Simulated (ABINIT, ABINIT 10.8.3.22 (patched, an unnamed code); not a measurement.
# RbH (Fm-3m): G0W0 on several meshes in ABINIT

Aim: the GW shift of RbH (Fm-3m) against the k mesh.

Main program and level: ABINIT 10.8.3.22 (patched build); LDA and many-body steps on it, plane waves.

The database entry behind the starting cell differs from later determinations by our own check (0.1 to 0.3 % short, probably kX units), so it need not match the best structure at ambient conditions.

## (1) Set-up

Symmetry: Fm-3m, No. 225, cubic system. Conventional cell: a = 6.037 Å, b = 6.037 Å, c = 6.037 Å, α = 90.00°, β = 90.00°, γ = 90.00°. Nearest to Rb lie 6 H at 3.02 Å. Nearest to H lie 6 Rb at 3.02 Å. Farther neighbours are not listed.

Coordinates:

```cif
data_structure
_symmetry_space_group_name_H-M 'P 1'
_symmetry_Int_Tables_number 1
_cell_length_a 4.2688
_cell_length_b 4.2688
_cell_length_c 4.2688
_cell_angle_alpha 60.000
_cell_angle_beta 60.000
_cell_angle_gamma 60.000
_cell_volume 55.01
loop_
_atom_site_label
_atom_site_type_symbol
_atom_site_fract_x
_atom_site_fract_y
_atom_site_fract_z
_atom_site_occupancy
Rb1 Rb 0.00000 0.00000 0.00000 1
H2 H 0.50000 0.50000 0.50000 1
```

The cell and positions come from the Crystallography Open Database and are kept as given unless a step says otherwise.

## (2) Empty states on the mesh, 4×4×4 mesh, 141 bands

This step: ABINIT 10.8.3.22 (patched build); DFT, LDA, plane waves, norm-conserving pseudopotentials.

The sums over transitions need many empty states on a uniform mesh; this step solves for them.

File run.abi:

```
acell 3*1.0 Angstrom
rprim 
  0.000000000000 3.018500000000 3.018500000000
  3.018500000000 0.000000000000 3.018500000000
  3.018500000000 3.018500000000 0.000000000000
ntypat 2
znucl 37 1
natom 2
typat 1 2
xred 
  0.000000000000 0.000000000000 0.000000000000
  0.500000000000 0.500000000000 0.500000000000
pp_dirpath "pseudos"
pseudos "Rb.upf, H.upf"
ecut 31
ngkpt 4 4 4
nshiftk 1
shiftk 0 0 0
kptopt 1
chksymbreak 0
iscf -2
irdden 1
istwfk *1
nband 141
nbdbuf 12
tolwfr 1e-09
nstep 60
prtvol 0
indata_prefix "in"
outdata_prefix "out"
tmpdata_prefix "tmp"
```

Run with:

```
$ abinit run.abi > log
```

Numbers of over 12 decimals in the logs are rounded to 6 here.

The program printed:

```text
.Version 10.8.3.22 of ABINIT. v10.8.2 released Aug 2026.

 Symmetries : space group Fm -3 m (#225); Bravais cF (face-center cubic)
[... echo of the input left out ...]
== DATASET  1 ==================================================================
-   mpi_nproc: 1, omp_nthreads: -1 (-1 if OMP is not activated)

--- !DatasetInfo
iteration_state: {dtset: 1, }
dimensions: {natom: 2, nkpt: 8, mband: 141, nsppol: 1, nspinor: 1, nspden: 1, mpw: 3119, }
cutoff_energies: {ecut:  31.0, pawecutdg:  -1.0, }
[...]
3.32764    3.32764    3.34072    3.40098    3.40098    3.40098    3.40188    3.40188
   3.40188    3.40420    3.40420    3.40420    3.40424    3.40424    3.40424    3.40614
   3.40614    3.56729    3.56738    3.60480    3.60480
 prteigrs : prtvol=0 or 1, do not print more k-points.

== END DATASET(S) ==============================================================
================================================================================

 -outvars: echo values of variables after computation  --------
            nband         141
             nkpt           8
          spgroup         225
 [... the other variables as echoed above ...]

 Calculation completed.
```

The job ended after 99 s (1 MPI rank of Arm Neoverse V1, shared host; peak memory 0.12 GiB).

This step gave:

```yaml
gap: 2.536 eV
k_of_the_valence_top: 0.5, 0, 0
k_of_the_conduction_bottom: 0.5, 0, 0
least_direct_gap: 2.536 eV
k_points_computed: 8
lowest_point_of_the_top_converged_band_above_the_valence_top: 92.3685 eV
```

On this mesh the gap is 2.536 eV.

The density comes from a self-consistent run that is not shown.

## (3) Screening, 4×4×4 mesh, 55 bands, screening to 114.3 eV

The RPA dielectric matrix is built and inverted for each q.

This step: RPA screening on LDA, plane waves, norm-conserving pseudopotentials.

Changes to run.abi since step 2:

```diff
@@ -20,10 +20,11 @@
 chksymbreak 0
-iscf -2
-irdden 1
 istwfk *1
-nband 141
-nbdbuf 12
-tolwfr 1e-09
-nstep 60
-prtvol 0
+occopt 1
+irdwfk 1
+optdriver 3
+nband 55
+ecuteps 4.2
+inclvkb 2
+awtr 1
+symchi 1
 indata_prefix "in"
```

Run with:

```
$ abinit run.abi > log
```

The program printed:

```text
.Version 10.8.3.22 of ABINIT. v10.8.2 released Aug 2026.

 Symmetries : space group Fm -3 m (#225); Bravais cF (face-center cubic)
[... echo of the input left out ...]
== DATASET  1 ==================================================================
-   mpi_nproc: 1, omp_nthreads: -1 (-1 if OMP is not activated)

--- !DatasetInfo
iteration_state: {dtset: 1, }
dimensions: {natom: 2, nkpt: 8, mband: 55, nsppol: 1, nspinor: 1, nspden: 1, mpw: 3119, }
cutoff_energies: {ecut:  31.0, pawecutdg:  -1.0, }
electrons: {nelect:   1.00000000E+01, charge:   0.00000000E+00, occopt:   1.00000000E+00, tsmear:   1.00000000E-02, }

 SCREENING: Calculation of the susceptibility and dielectric matrices

 Based on a program developped by R.W. Godby, V. Olevano, G. Onida, and L. Reining.
 Incorporated in ABINIT by V. Olevano, G.-M. Rignanese, and M. Torrent.
.Using double precision arithmetic ; gwpc =  8

[... cell and pseudopotentials left out ...]
--------------------------------------------------------------------------------

 ==== K-mesh for the wavefunctions ====
 Number of points in the irreducible wedge :     8
[... list of points left out ...]
 Together with 48 symmetry operations and time-reversal symmetry
 yields    64 points in the full Brillouin Zone.

 ==== Q-mesh for the screening function ====
 Number of points in the irreducible wedge :     8
[... list of points left out ...]
 Together with 48 symmetry operations and time-reversal symmetry
 yields    64 points in the full Brillouin Zone.

 setmesh: FFT mesh size selected  =    27x   27x   27
          total number of points  =        19683

 vcoul_init : cutoff-mode = AUXILIARY_FUNCTION
 q-points for optical limit:   1
     1)      0.000010    0.000020    0.000030

- screening: taking advantage of time-reversal symmetry
- Maximum band index for partially occupied states nbvw = 5
- Remaining bands to be divided among processors   nbcw = 50
- Number of bands treated by each node ~50

 Number of electrons calculated from density =   10.0000; Expected =   10.0000
 average of density, n =  0.026940
 r_s =    2.0694
 omega_plasma =   15.8327 [eV]

 calculating chi0 at frequencies [eV] :
  1    0.000000E+00    0.000000E+00
  2    0.000000E+00    1.583272E+01

--------------------------------------------------------------------------------
  q-point number  1        q = ( 0.000000, 0.000000, 0.000000) [r.l.u.]
--------------------------------------------------------------------------------
[... chi0 elements left out ...]
 For q-point:  0.000010 0.000020 0.000030
  dielectric constant =   2.9004
  dielectric constant without local fields =   3.3185

  Average fulfillment of the sum rule on Im[epsilon] for q-point    1 :     75.62  [%]
[... wings left out ...]
  q-point number  2        q = ( 0.250000, 0.000000, 0.000000) [r.l.u.]
--------------------------------------------------------------------------------
[... chi0 elements left out ...]
  Average fulfillment of the sum rule on Im[epsilon] for q-point    2 :     89.61  [%]

 [... 6 further q-points ...]
```

Run time: 16 s. Hardware: 1 MPI rank; peak memory 0.23 GiB.

Numbers from this step:

| Item | Value |
| --- | --- |
| ε∞ with local fields, on this mesh, along the program's q direction | 2.900 |
| the same without local fields | 3.318 |
| plasma frequency | 15.83 eV |
| plane waves in the screening matrix | 169 |

Local fields lower ε∞ by 13 %.

## (4) 4×4×4

The self-energy is evaluated for the states that the input lists, and the levels follow from it, in one-shot runs by the linearised quasiparticle equation.

This step: G0W0 on LDA, plane waves, norm-conserving pseudopotentials.

Changes to run.abi since step 3:

```diff
@@ -23,8 +23,17 @@
 irdwfk 1
-optdriver 3
+optdriver 4
 nband 55
+gwcalctyp 0
+ecutsigx 31
+symsigma 1
+nkptgw 2
+kptgw 
+  0.5000000000 0.0000000000 0.0000000000
+  0.0000000000 0.0000000000 0.0000000000
+bdgw 
+  3 8
+  2 9
 ecuteps 4.2
-inclvkb 2
-awtr 1
-symchi 1
+irdscr 1
+ppmodel 1
 indata_prefix "in"
```

Run with:

```
$ abinit run.abi > log
```

The program printed:

```text
.Version 10.8.3.22 of ABINIT. v10.8.2 released Aug 2026.

 Symmetries : space group Fm -3 m (#225); Bravais cF (face-center cubic)
[... echo of the input left out ...]
== DATASET  1 ==================================================================
-   mpi_nproc: 1, omp_nthreads: -1 (-1 if OMP is not activated)

--- !DatasetInfo
iteration_state: {dtset: 1, }
dimensions: {natom: 2, nkpt: 8, mband: 55, nsppol: 1, nspinor: 1, nspden: 1, mpw: 3119, }
cutoff_energies: {ecut:  31.0, pawecutdg:  -1.0, }
electrons: {nelect:   1.00000000E+01, charge:   0.00000000E+00, occopt:   1.00000000E+00, tsmear:   1.00000000E-02, }

 SIGMA: Calculation of the GW corrections

 Based on a program developped by R.W. Godby, V. Olevano, G. Onida, and L. Reining.
 Incorporated in ABINIT by V. Olevano, G.-M. Rignanese, and M. Torrent.
.Using double precision arithmetic ; gwpc =  8

[... cell and pseudopotentials left out ...]
--------------------------------------------------------------------------------

 ==== K-mesh for the wavefunctions ====
 Number of points in the irreducible wedge :     8
[... list of points left out ...]
 Together with 48 symmetry operations and time-reversal symmetry
 yields    64 points in the full Brillouin Zone.

 ==== Q-mesh for screening function ====
 Number of points in the irreducible wedge :     8
[... list of points left out ...]
 Together with 48 symmetry operations and time-reversal symmetry
 yields    64 points in the full Brillouin Zone.

 vcoul_init : cutoff-mode = AUXILIARY_FUNCTION
 q-points for optical limit:   1
     1)      0.000010    0.000020    0.000030
 setmesh: FFT mesh size selected  =    45x   45x   45
          total number of points  =        91125

 Number of electrons calculated from density =   10.0000; Expected =   10.0000
 average of density, n =  0.026940
 r_s =    2.0694
 omega_plasma =   15.8327 [eV]

 === KS Band Gaps ===
  >>>> For spin  1
   Minimum direct gap =   2.5356 [eV], located at k-point      :   0.5000  0.0000  0.0000
   Fundamental gap    =   2.5356 [eV], Top of valence bands at :   0.5000  0.0000  0.0000
                                       Bottom of conduction at :   0.5000  0.0000  0.0000
 SIGMA fundamental parameters:
 PLASMON POLE MODEL  1
 number of plane-waves for SigmaX                 3119
 number of plane-waves for SigmaC and W            169
 number of plane-waves for wavefunctions          3119
 number of bands                                    55
 number of independent spin polarizations            1
 number of spinorial components                      1
 number of k-points in IBZ                           8
 number of q-points in IBZ                           8
 number of symmetry operations                      48
 number of k-points in BZ                           64
 number of q-points in BZ                           64
 number of frequencies for dSigma/dE                 9
 frequency step for dSigma/dE [eV]                0.25
 number of omega for Sigma on real axis              0
 max omega for Sigma on real axis  [eV]           0.00
 zcut for avoiding poles [eV]                     0.10

 EPSILON^-1 parameters (SCR file):
 dimension of the eps^-1 matrix on file            169
 dimension of the eps^-1 matrix used               169
 number of plane-waves for wavefunctions          3119
 number of bands                                    55
 number of q-points in IBZ                           8
 number of frequencies                               2
 number of real frequencies                          1
 number of imag frequencies                          1

 matrix elements of self-energy operator (all in [eV])

 Perturbative Calculation

--- !SelfEnergy_ee
iteration_state: {dtset: 1, }
kpoint     : [   0.500,    0.000,    0.000, ]
spin       : 1
KS_gap     :    2.536
QP_gap     :    5.019
Delta_QP_KS:    2.483
data: !SigmaeeData |
     Band     E0 <VxcDFT>   SigX SigC(E0)      Z dSigC/dE  Sig(E)    E-E0       E
        3 -10.629 -15.147 -20.890   3.068   0.777  -0.286 -17.227  -2.080 -12.709
        4 -10.629 -15.147 -20.890   3.068   0.777  -0.286 -17.227  -2.080 -12.709
        5  -0.550 -10.050 -13.445   1.529   0.782  -0.279 -11.508  -1.458  -2.008
        6   1.985  -6.866  -2.799  -2.840   0.836  -0.196  -5.841   1.025   3.010
        7   5.472  -8.410  -3.519  -3.074   0.827  -0.209  -6.907   1.503   6.976
        8   5.472  -8.410  -3.519  -3.074   0.827  -0.209  -6.907   1.503   6.976

--- !SelfEnergy_ee
iteration_state: {dtset: 1, }
kpoint     : [   0.000,    0.000,    0.000, ]
spin       : 1
KS_gap     :    8.543
QP_gap     :   10.953
Delta_QP_KS:    2.410
data: !SigmaeeData |
     Band     E0 <VxcDFT>   SigX SigC(E0)      Z dSigC/dE  Sig(E)    E-E0       E
[...]
7   6.044  -8.470  -3.307  -3.236   0.822  -0.216  -6.885   1.585   7.629
        8   6.044  -8.470  -3.307  -3.236   0.822  -0.216  -6.885   1.585   7.629
        9   6.044  -8.470  -3.307  -3.236   0.822  -0.216  -6.885   1.585   7.629

== END DATASET(S) ==============================================================
================================================================================

 -outvars: echo values of variables after computation  --------
           etotal      0.0000000000E+00
            nband          55
             nkpt           8
          spgroup         225
 [... the other variables as echoed above ...]

 Calculation completed.
```

The job ended after 14 s (1 MPI rank; peak memory 0.25 GiB).

Numbers from this step:

```yaml
g0w0_gap_on_the_points_computed: 5.018 eV
starting_gap_on_the_mesh: 2.536 eV
k_of_the_valence_top: 0.5, 0, 0
k_of_the_conduction_bottom: 0.5, 0, 0
z_at_the_valence_top: 0.782
z_at_the_conduction_bottom: 0.836
least_direct_g0w0_gap_on_the_computed_points: 5.018 eV
```

The gap on the mesh goes from 2.54 eV to 5.02 eV, a correction of +2.48 eV.

## (5) Empty states on the mesh, 6×6×6 mesh, 59 bands

This step: DFT, LDA, plane waves, norm-conserving pseudopotentials.

Changes to run.abi since step 4:

```diff
@@ -15,3 +15,3 @@
 ecut 31
-ngkpt 4 4 4
+ngkpt 6 6 6
 nshiftk 1
@@ -20,20 +20,10 @@
 chksymbreak 0
+iscf -2
+irdden 1
 istwfk *1
-occopt 1
-irdwfk 1
-optdriver 4
-nband 55
-gwcalctyp 0
-ecutsigx 31
-symsigma 1
-nkptgw 2
-kptgw 
-  0.5000000000 0.0000000000 0.0000000000
-  0.0000000000 0.0000000000 0.0000000000
-bdgw 
-  3 8
-  2 9
-ecuteps 4.2
-irdscr 1
-ppmodel 1
+nband 59
+nbdbuf 4
+tolwfr 1e-09
+nstep 60
+prtvol 0
 indata_prefix "in"
```

Run with:

```
$ abinit run.abi > log
```

The program printed:

```text
.Version 10.8.3.22 of ABINIT. v10.8.2 released Aug 2026.

 Symmetries : space group Fm -3 m (#225); Bravais cF (face-center cubic)
[... echo of the input left out ...]
== DATASET  1 ==================================================================
-   mpi_nproc: 1, omp_nthreads: -1 (-1 if OMP is not activated)

--- !DatasetInfo
iteration_state: {dtset: 1, }
dimensions: {natom: 2, nkpt: 16, mband: 59, nsppol: 1, nspinor: 1, nspden: 1, mpw: 3119, }
cutoff_energies: {ecut:  31.0, pawecutdg:  -1.0, }
[...]
1.45611    1.45611    1.45611    1.47099    1.47099    1.47099    1.53245    1.53245
   1.53245    1.56611    1.56611    1.60895    1.61880    1.61880    1.61880    1.64174
   1.64174    1.64174    1.65831
 prteigrs : prtvol=0 or 1, do not print more k-points.

== END DATASET(S) ==============================================================
================================================================================

 -outvars: echo values of variables after computation  --------
            nband          59
             nkpt          16
          spgroup         225
 [... the other variables as echoed above ...]

 Calculation completed.
```

It took 59 s on 1 MPI rank; peak memory 0.1 GiB.

Numbers from this step:

- gap: 2.536 eV
- k of the valence top: 0.5, 0, 0
- k of the conduction bottom: 0.5, 0, 0
- least direct gap: 2.536 eV
- k points computed: 16
- lowest point of the top converged band, above the valence top: 44.60 eV

On this mesh the gap is 2.536 eV.

[end of part 1 of 2]

[Paths, hosts, dates, memory and timing lines, banners, echoed tables and standing remarks are left out of the program output.]

[Logs are printed without paths, hosts, clocks, repeated set-up lines and the standing remarks that a program may print on its own settings, such as how far it seeks lower states.]

[Runs of the session that timed out or met a known fault of the program may be left out.]

[Hosts, paths, dates, database ids (printed as entryN), source tags and the programs' standing remarks are cut or masked in the printed files.]

[G0W0 gaps are taken among the corrected bands and points alone; a level outside them can change the order at an edge.]

[Where the unnamed code stands beside ABINIT at settings called matched, ABINIT's density can come from a denser mesh and the files from another edition; pairs whose starting gaps differed by over 0.03 eV were left out, so agreement reads better than it is.]
